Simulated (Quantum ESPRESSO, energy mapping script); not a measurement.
# Spin model of KTiS2 from collinear orders, part 2 of 2

How strongly do the moments of KTiS2 couple under PBE+U (3.3 eV), QE, GBRV? The plan is to run several orders and fit a Heisenberg model.

PBE with U = 3.3 eV on Ti d, ortho-atomic projectors; plane waves, U on orthogonalised atomic orbitals unless named otherwise, collinear spin, no spin–orbit coupling.

So far. Step 3 (Run 1 (parallel; cell A, 8 atoms)): The run ends ferromagnetic.

## (4) Run 2 (compensated +−; cell A, 8 atoms)

Level of this step: PBE with U = 3.3 eV on Ti d, ortho-atomic projectors, GBRV potentials (Quantum ESPRESSO).

Reversing part of the moments probes the couplings between the two sets.

The input, pw.in:

```
&control
  calculation = 'scf'
  prefix = 'pw'
  outdir = './tmp/'
  pseudo_dir = './pseudo/'
  verbosity = 'low'
/
&system
  ibrav = 0
  nat = 8
  ntyp = 4
  ecutwfc = 45
  ecutrho = 360
  nbnd = 46
  occupations = 'smearing'
  smearing = 'fd'
  degauss = 0.00367493
  nspin = 2
  starting_magnetization(1) = 0.0833
  starting_magnetization(2) = -0.0833
/
&electrons
  conv_thr = 2.0e-08
  electron_maxstep = 120
  mixing_beta = 0.3
  mixing_mode = 'plain'
/
ATOMIC_SPECIES
  Ti1 47.8670 Ti.upf
  Ti2 47.8670 Ti.upf
  K 39.0983 K.upf
  S 32.0600 S.upf
CELL_PARAMETERS angstrom
  -3.65006444 0.00000000 0.00000000
  0.00000000 6.32209707 0.00000000
  1.82503222 -1.05368284 -7.37177871
ATOMIC_POSITIONS crystal
  Ti1 0.51979850 0.50659950 0.03959700
  Ti2 0.01979850 0.00659950 0.03959700
  K 0.77250350 0.59083450 0.54500700
  K 0.27250350 0.09083450 0.54500700
  S 0.42671800 0.80890600 0.85343600
  S 0.92671800 0.30890600 0.85343600
  S 0.11398150 0.70466050 0.22796300
  S 0.61398150 0.20466050 0.22796300
K_POINTS automatic
  10 6 10 0 0 0
HUBBARD {ortho-atomic}
U Ti1-3d 3.3
U Ti2-3d 3.3
```

Run with:

```
$ OMP_NUM_THREADS=1 mpirun -n 8 pw.x -nk 8 -in pw.in > pw.out
```

Output:

```text
Program PWSCF v.7.5 starts
[...]
unit-cell volume          =    1147.9701 (a.u.)^3
     number of atoms/cell      =            8
[...]
number of electrons       =        66.00
     number of Kohn-Sham states=           46
     kinetic-energy cutoff     =      45.0000  Ry
     charge density cutoff     =     360.0000  Ry
     scf convergence threshold =      2.0E-08
[...]
Exchange-correlation=  SLA  PW   PBX  PBC
[...]
Hubbard projectors: ortho-atomic
     Hubbard parameters of DFT+U (Dudarev formulation) in eV:
[...]
atomic species   magnetization
[...]
2 Sym. Ops. (no inversion) found
[...]
number of k points=   172  Fermi-Dirac smearing, width (Ry)=  0.0037
[...]
Number of occupied Hubbard levels =    2.0000
     Atomic wfc used for Hubbard projectors are orthogonalized
[...]
iteration #  1     ecut=    45.00 Ry     beta= 0.30
[...]
Number of occupied Hubbard levels =    3.6992
[...]
total energy              =    -449.10682948 Ry
     estimated scf accuracy    <       1.03200238 Ry
     total magnetization       =    -0.00 Bohr mag/cell
     absolute magnetization    =     1.63 Bohr mag/cell
     iteration #  2     ecut=    45.00 Ry     beta= 0.30
[...]
total energy              =    -449.18785200 Ry
     estimated scf accuracy    <       0.23313487 Ry
     total magnetization       =    -0.01 Bohr mag/cell
     absolute magnetization    =     1.96 Bohr mag/cell
     iteration #  3     ecut=    45.00 Ry     beta= 0.30
[...]
total energy              =    -449.25491096 Ry
     estimated scf accuracy    <       0.07491056 Ry
     total magnetization       =     0.01 Bohr mag/cell
     absolute magnetization    =     1.87 Bohr mag/cell
[...]
total energy              =    -449.25682502 Ry
     estimated scf accuracy    <       0.00000006 Ry
     total magnetization       =    -0.00 Bohr mag/cell
     absolute magnetization    =     2.07 Bohr mag/cell
     iteration # 60     ecut=    45.00 Ry     beta= 0.30
[...]
total energy              =    -449.25682501 Ry
     estimated scf accuracy    <       0.00000006 Ry
     total magnetization       =    -0.00 Bohr mag/cell
     absolute magnetization    =     2.07 Bohr mag/cell
     iteration # 61     ecut=    45.00 Ry     beta= 0.30
```

It took 19 min on 8 MPI ranks of Arm Neoverse V2, shared host; peak memory 3.4 GiB.

The run was stopped unfinished when the time set aside for it ran out, so what it printed is not taken as a result.

## (5) Run 3 (parallel; cell B, 12 atoms)

A new cell needs its own zero of energy.

The input, pw.in:

```
&control
  calculation = 'scf'
  prefix = 'pw'
  outdir = './tmp/'
  pseudo_dir = './pseudo/'
  verbosity = 'low'
/
&system
  ibrav = 0
  nat = 12
  ntyp = 3
  ecutwfc = 45
  ecutrho = 360
  nbnd = 68
  occupations = 'smearing'
  smearing = 'fd'
  degauss = 0.00367493
  nspin = 2
  starting_magnetization(1) = 0.0833
/
&electrons
  conv_thr = 3.0e-08
  electron_maxstep = 120
  mixing_beta = 0.3
  mixing_mode = 'plain'
/
ATOMIC_SPECIES
  Ti 47.8670 Ti.upf
  K 39.0983 K.upf
  S 32.0600 S.upf
CELL_PARAMETERS angstrom
  -3.65006444 0.00000000 0.00000000
  -1.82503222 1.05368284 7.37177871
  -1.82503222 9.48314560 -0.00000000
ATOMIC_POSITIONS crystal
  Ti 0.68426533 0.96040300 0.67106633
  Ti 0.01759867 0.96040300 0.00439967
  Ti 0.35093200 0.96040300 0.33773300
  K 0.90889200 0.45499300 0.72722300
  K 0.24222533 0.45499300 0.06055633
  K 0.57555867 0.45499300 0.39388967
  S 0.49041600 0.14656400 0.87260400
  S 0.82374933 0.14656400 0.20593733
  S 0.15708267 0.14656400 0.53927067
  S 0.21242800 0.77203700 0.80310700
  S 0.54576133 0.77203700 0.13644033
  S 0.87909467 0.77203700 0.46977367
K_POINTS automatic
  10 10 10 0 0 0
HUBBARD {ortho-atomic}
U Ti-3d 3.3
```

Output:

```text
Program PWSCF v.7.5 starts
[...]
unit-cell volume          =    1721.9552 (a.u.)^3
     number of atoms/cell      =           12
[...]
number of electrons       =        99.00
     number of Kohn-Sham states=           68
     kinetic-energy cutoff     =      45.0000  Ry
     charge density cutoff     =     360.0000  Ry
     scf convergence threshold =      3.0E-08
[...]
Exchange-correlation=  SLA  PW   PBX  PBC
[...]
total energy              =    -673.91656656 Ry
     estimated scf accuracy    <       0.00340823 Ry
     total magnetization       =     3.00 Bohr mag/cell
     absolute magnetization    =     3.83 Bohr mag/cell
     iteration # 10     ecut=    45.00 Ry     beta= 0.30
[...]
total energy              =    -673.91691603 Ry
     estimated scf accuracy    <       0.00027769 Ry
     total magnetization       =     3.00 Bohr mag/cell
     absolute magnetization    =     3.83 Bohr mag/cell
     iteration # 11     ecut=    45.00 Ry     beta= 0.30
```

It took 19 min on 8 MPI ranks; peak memory 8.5 GiB.

The run was stopped unfinished when the time set aside for it ran out, so what it printed is not taken as a result.

## (6) Run 4 (parallel; cell C, 12 atoms)

A new cell needs its own zero of energy.

The input, pw.in:

```
&control
  calculation = 'scf'
  prefix = 'pw'
  outdir = './tmp/'
  pseudo_dir = './pseudo/'
  verbosity = 'low'
/
&system
  ibrav = 0
  nat = 12
  ntyp = 3
  ecutwfc = 45
  ecutrho = 360
  nbnd = 68
  occupations = 'smearing'
  smearing = 'fd'
  degauss = 0.00367493
  nspin = 2
  starting_magnetization(1) = 0.0833
/
&electrons
  conv_thr = 3.0e-08
  electron_maxstep = 120
  mixing_beta = 0.3
  mixing_mode = 'plain'
/
ATOMIC_SPECIES
  Ti 47.8670 Ti.upf
  K 39.0983 K.upf
  S 32.0600 S.upf
CELL_PARAMETERS angstrom
  -5.47509667 -3.16104853 0.00000000
  -5.47509667 3.16104853 0.00000000
  -1.82503222 -1.05368284 -7.37177871
ATOMIC_POSITIONS crystal
  Ti 0.65346767 0.66666667 0.03959700
  Ti 0.32013433 0.33333333 0.03959700
  Ti 0.98680100 0.00000000 0.03959700
  K 0.48499767 0.66666667 0.54500700
  K 0.15166433 0.33333333 0.54500700
  K 0.81833100 0.00000000 0.54500700
  S 0.04885467 0.66666667 0.85343600
  S 0.71552133 0.33333333 0.85343600
  S 0.38218800 0.00000000 0.85343600
  S 0.25734567 0.66666667 0.22796300
  S 0.92401233 0.33333333 0.22796300
  S 0.59067900 0.00000000 0.22796300
K_POINTS automatic
  7 7 5 0 0 0
HUBBARD {ortho-atomic}
U Ti-3d 3.3
```

Output:

```text
Program PWSCF v.7.5 starts
[...]
unit-cell volume          =    1721.9552 (a.u.)^3
     number of atoms/cell      =           12
[...]
number of electrons       =        99.00
     number of Kohn-Sham states=           68
     kinetic-energy cutoff     =      45.0000  Ry
     charge density cutoff     =     360.0000  Ry
     scf convergence threshold =      3.0E-08
[...]
Exchange-correlation=  SLA  PW   PBX  PBC
[...]
total energy              =    -673.91628617 Ry
     estimated scf accuracy    <       0.01345551 Ry
     total magnetization       =     3.00 Bohr mag/cell
     absolute magnetization    =     3.74 Bohr mag/cell
     iteration #  7     ecut=    45.00 Ry     beta= 0.30
[...]
total energy              =    -673.91421709 Ry
     estimated scf accuracy    <       0.00513130 Ry
     total magnetization       =     3.00 Bohr mag/cell
     absolute magnetization    =     3.75 Bohr mag/cell
     iteration #  8     ecut=    45.00 Ry     beta= 0.30
```

It took 4 min on 8 MPI ranks; peak memory 3.6 GiB.

The run was stopped unfinished when the time set aside for it ran out, so what it printed is not taken as a result.

## (7) The fit

Each energy difference is a sum of couplings weighted by the pairs that the order reverses. A few near shells are fitted to the differences by least squares. Energies are those extrapolated to zero occupation width, not the free energies F.

The orders side by side; each is measured from the parallel order in the same cell and on the same mesh:

| order | atoms | energy (meV a magnetic atom) | moments (μB) | moments kept as typed |
| --- | --- | --- | --- | --- |
| parallel in cell A | 8 | 0.00 | 0.85 | yes |

No pair of orders in one cell converged with its signs kept, so no coupling can be fitted.

## (8) Summary of results

| Quantity | Value |
| --- | --- |
| couplings | not obtained |

Too few runs finished in the time allowed to form a difference.

[Logs and program files are shortened in this print: banners, set-up blocks, solver, clock and traceback lines can be left out without a mark of their own.]

[Logs are printed without paths, hosts, clocks, repeated set-up lines and the standing remarks that a program may print on its own settings, such as how far it seeks lower states.]

[Hosts, paths, dates, database ids (printed as entryN), source tags and the programs' standing remarks are cut or masked in the printed files.]

[Where a cell is said to come from a database of computed structures, the database is the Materials Project.]
